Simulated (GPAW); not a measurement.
## BP: plasmons and their dispersion

Aim: the loss function of BP against energy and momentum transfer, as electron energy-loss or inelastic X-ray scattering sees it.

Method: DFT, PBE, plane-wave PAW (GPAW data sets), scalar-relativistic, RPA, finite momentum transfer, in GPAW 26.7.0.

## (1) The structure

Symmetry: F-43m, No. 216, cubic system. The conventional cell has a = 4.538 Å, b = 4.538 Å, c = 4.538 Å, α = 90.00°, β = 90.00°, γ = 90.00°. Nearest to P lie 4 B at 1.97 Å. Nearest to B lie 4 P at 1.97 Å. Farther neighbours are not listed.

## (2) Ground state

The self-consistent density comes first; it also tells whether there is a gap, which decides the occupations and the need for a Drude term.

This step: DFT, PBE, plane-wave PAW (GPAW data sets), scalar-relativistic, ground state (GPAW 26.7.0).

File gs.py:

```python
from ase import Atoms
from ase.dft.bandgap import bandgap
from gpaw import GPAW, PW, FermiDirac

atoms = Atoms(['P', 'B'],
              cell=[[0.00000000, 2.26900000, 2.26900000],
                    [2.26900000, 0.00000000, 2.26900000],
                    [2.26900000, 2.26900000, 0.00000000]],
              scaled_positions=[[0.75000000, 0.75000000, 0.75000000],
                                [0.00000000, 0.00000000, 0.00000000]],
              pbc=[True, True, True])
atoms.calc = GPAW(mode=PW(450), xc='PBE', kpts={'size': (8, 8, 8), 'gamma': True},
                  occupations=FermiDirac(0.05), maxiter=150, txt='gs.txt')
print('energy (eV)', atoms.get_potential_energy())
print('Fermi level (eV)', atoms.calc.get_fermi_level())
print('valence electrons', atoms.calc.get_number_of_electrons())
print('gap (eV)', bandgap(atoms.calc, output=None)[0])
print('direct gap (eV)', bandgap(atoms.calc, direct=True, output=None)[0])
atoms.calc.write('gs.gpw')
```

Run with:

```console
$ OMP_NUM_THREADS=1 python gs.py
```

Numbers of over 12 decimals in the logs are rounded to 6 here.

The log of the run:

```text
__  _  _
 | _ |_)|_||  |
 |__||  | ||/\| - 26.7.0

Versions:
  Python: 3.12.14
  ASE:    3.29.0
  Numpy:  2.5.5
  Scipy:  1.18.1
  Libxc:  7.0.0

Input parameters:
  mode=PW(ecut=450.000000),
  kpts=MonkhorstPack(size=(8, 8, 8), gamma=True),
  maxiter=150,
  occupations=Occupations(name='fermi-dirac', width=0.05, fixmagmom=False),
  xc=XC(name='PBE')

Diagonalizing LCAO Hamiltonian
Converting LCAO to pw mode

[...]
|          6 |        11.617 |     0.000 |
|          7 |        15.607 |     0.000 |

Gap: 1.276 eV
Transition (v -> c):
  (s=0, k=0, n=3, [0.00, 0.00, 0.00]) -> (s=0, k=12, n=4, [0.38, 0.38, 0.00])
Direct/indirect transitions are different
Direct gap: 3.405 eV
Transition at: (s=0, k=0, n=3, [0.00, 0.00, 0.00])

--- standard output ---
energy (eV) -12.875526
Fermi level (eV) 8.828546
valence electrons 8.0
gap (eV) 1.275604
direct gap (eV) 3.405372
[key lines of the parts left out:]
Converged in 8 steps
Free energy:     -12.875526
dipole moment: (-3.336187, -3.336187, -3.336187)  # |e|*Ang
```

Run time: 2.8 s. Hardware: 1 thread of Arm Neoverse V2, shared host; peak memory 0.12 GiB.

This step gave:

- energy: -12.88 eV
- Fermi energy: 8.829 eV
- gap on the k-mesh: 1.276 eV
- direct gap on the mesh: 3.405 eV
- electrons: 8

There is a gap, 1.28 eV on this mesh (points off the mesh can give less).

## (3) Bands for the response

At the fixed density, many empty bands are solved on the mesh of the response, since the spectrum sums over them.

This step: DFT, PBE, plane-wave PAW (GPAW data sets), scalar-relativistic, bands at fixed density (GPAW 26.7.0).

File nscf.py:

```python
from ase.dft.bandgap import bandgap
from gpaw import GPAW, FermiDirac

calc = GPAW('gs.gpw').fixed_density(kpts={'size': (16, 16, 16), 'gamma': True}, nbands=25, convergence={'bands': 19},
                                    occupations=FermiDirac(0.001), txt='nscf.txt')
print('gap (eV)', bandgap(calc, output=None)[0])
print('direct gap (eV)', bandgap(calc, direct=True, output=None)[0])
print('top band over the Fermi level (eV)', min(calc.get_eigenvalues(kpt=k)[18] for k in range(len(calc.get_ibz_k_points()))) - calc.get_fermi_level())
calc.write('full.gpw', mode='all')
```

Run with:

```console
$ OMP_NUM_THREADS=1 python nscf.py
```

The log of the run:

```text
Diagonalizing LCAO Hamiltonian
Converting LCAO to pw mode
convergence criteria:
- Maximum integral of absolute [eigenst]ate change: 4e-08 eV^2 / valence electron
maximum number of iterations: 150

SCF iterations
|iter     |      energy | eigst |  dens |
|iter:   1||             | +3.10 |       |
|iter:   2||             | +1.33 |       |
|iter:   3||             | -0.94 |       |
|iter:   4||             | -2.59 |       |
|iter:   5||             | -4.47 |       |
|iter:   6||             | -5.98 |       |
|iter:   7||             | -7.26 |       |
|iter:   8||             | -8.22c|       |
SCF steps: 8
  __  _  _
 | _ |_)|_||  |
 |__||  | ||/\| - 26.7.0

Versions:
  Python: 3.12.14
  ASE:    3.29.0
  Numpy:  2.5.5
  Scipy:  1.18.1
  Libxc:  7.0.0

Input parameters:
  mode=PW(ecut=450.000000),
  convergence={'bands': 19},
  gpts=array([16, 16, 16]),
  kpts=MonkhorstPack(size=(16, 16, 16), gamma=True),
  maxiter=150,
  nbands=25,
  occupations=Occupations(name='fermi-dirac', width=0.001, fixmagmom=False),
  parallel={},
  xc=XC(name='PBE')

--- standard output ---
gap (eV) 1.253291
direct gap (eV) 3.405372
top band over the Fermi level (eV) 28.834340
```

It took 20 s on 1 thread; peak memory 0.17 GiB.

This step gave:

* gap on the k-mesh: 1.253 eV

## (4) Loss at finite momentum

The inverse dielectric function at finite momentum is what electrons and inelastic X-rays measure.

This step: DFT, PBE, plane-wave PAW (GPAW data sets), scalar-relativistic, RPA, finite momentum transfer (GPAW 26.7.0).

File eels.py:

```python
import numpy as np
from gpaw.response.df import DielectricFunction

df = DielectricFunction('full.gpw', frequencies={'type': 'nonlinear', 'domega0': 0.03, 'omega2': 8},
                        ecut=30,
                        eta=0.1,
                        nbands=19,
                        txt='df.txt')
for i, q_c in enumerate([[0.0625000000, 0.0000000000, 0.0000000000], [0.1875000000, 0.0000000000, 0.0000000000], [0.3125000000, 0.0000000000, 0.0000000000], [0.5000000000, 0.0000000000, 0.0000000000], [0.7500000000, 0.0000000000, 0.0000000000], [1.0000000000, 0.0000000000, 0.0000000000]]):
    df.get_eels_spectrum(xc='RPA', q_c=np.array(q_c), filename=f'eels_{i}.csv')
```

Run with:

```console
$ OMP_NUM_THREADS=1 python eels.py
```

The log of the run:

```text
Using integrator: PointIntegrator
NonLinearFrequencyDescriptor(from 0.000 to 52.646 eV, 472 points)
Nonperiodic BCs:  [False False False]
Using integrator: PointIntegrator
NonLinearFrequencyDescriptor(from 0.000 to 52.646 eV, 472 points)
Nonperiodic BCs:  [False False False]

Calculating chi0 body with:
    Ground state adapter containing:
    Number of spins: 1
    Number of kpoints: 4096
    Number of irreducible kpoints: 145
    Number of completely occupied states: 4
    Number of partially occupied states: 4

    Linear response parametrization:
    q_c: [0.0625, 0.0, 0.0]
    Number of frequency points: 472
    Planewave cutoff: 30.0
    Number of bands: 19
    Number of planewaves: 12
    Broadening (eta): 0.1

Integrating chi0 body.

Symmetries of q_c:
    Direct symmetries (Uq -> q): 6
    Indirect symmetries (TUq -> q): 0
In total 6 allowed symmetries.

816 groups of equivalent kpoints. 80.078125% reduction.

Integral kind: spectral function
```

Run time: 22 s. Hardware: 1 thread; peak memory 0.2 GiB.

Numbers from this step:

```
centre of weight of the strongest loss peak in the window : 23.26 eV
```

The loss function −Im 1/ε(q,E) has structure finer than the step of the table below, so its rows give means over 2 eV, whole bins alone (the curve runs from 0 to 28.7 eV). Peaks (eV: height): q = 0.15 Å⁻¹ 23.7: 5.36; q = 0.45 Å⁻¹ 23.3: 5.94; q = 0.75 Å⁻¹ 23.9: 4.82; q = 1.20 Å⁻¹ 25.1: 2.26; q = 1.80 Å⁻¹ 27.8: 0.986.

The momentum lies along (-0.58, 0.58, 0.58); shown as far as the bands summed reach, 29 eV. The loss function −Im 1/ε(q,E) by energy loss; means over each step:

```
energy loss (eV)  q = 0.15 Å⁻¹  q = 0.45 Å⁻¹  q = 0.75 Å⁻¹  q = 1.20 Å⁻¹  q = 1.80 Å⁻¹
               2       0.00136       0.00175       0.00159        9.2e-4        7.0e-4
               4        0.0155        0.0148        0.0120        0.0111       0.00645
               6        0.0372        0.0311        0.0330        0.0335        0.0335
               8        0.0862        0.0646        0.0500        0.0513        0.0674
              10         0.139         0.123        0.0969        0.0917         0.117
              12         0.223         0.215         0.186         0.147         0.156
              14         0.356         0.311         0.302         0.218         0.192
              16         0.578         0.496         0.446         0.389         0.258
              18          1.21         0.889         0.656         0.489         0.404
              20          2.33          1.73          1.05         0.697         0.506
              22          3.19          3.27          2.18          1.12         0.551
              24          3.91          4.13          4.02          1.99         0.627
              26          1.01          1.30          2.04          2.07         0.723
```

## (5) Results

| Item | Value |
| --- | --- |
| centre of weight of the strongest loss peak in the window (loss at finite momentum, q = 0.15 per Å) | 23.3 eV |

**Reading.** At q = 0.15 Å⁻¹ the loss function has distinct maxima near 20.0 eV, 22.3 eV and 23.7 eV. Loss at finite momentum: the centre of weight of the main loss peak, taken over the points above half height, moves from 23.3 eV at q = 0.15 Å⁻¹ to 23.8 eV at 0.75 Å⁻¹. Heights and fine structure depend on the k-mesh and the broadening typed. The window ends at 29 eV, and stronger loss can lie above it. Excitons are missing, and the PBE gap sets the onset of loss too low as a rule. Besides steps told in other documents, this task had 1 run with a known fault of program or setting; those not told in a step above aren't shown.

[Machine, clock and banner lines and Python warnings are left out of the logs.]

[Logs are printed without paths, hosts, clocks, repeated set-up lines and the standing remarks that a program may print on its own settings, such as how far it seeks lower states.]

[Hosts, paths, dates, database ids (printed as entryN), source tags and the programs' standing remarks are cut or masked in the printed files.]
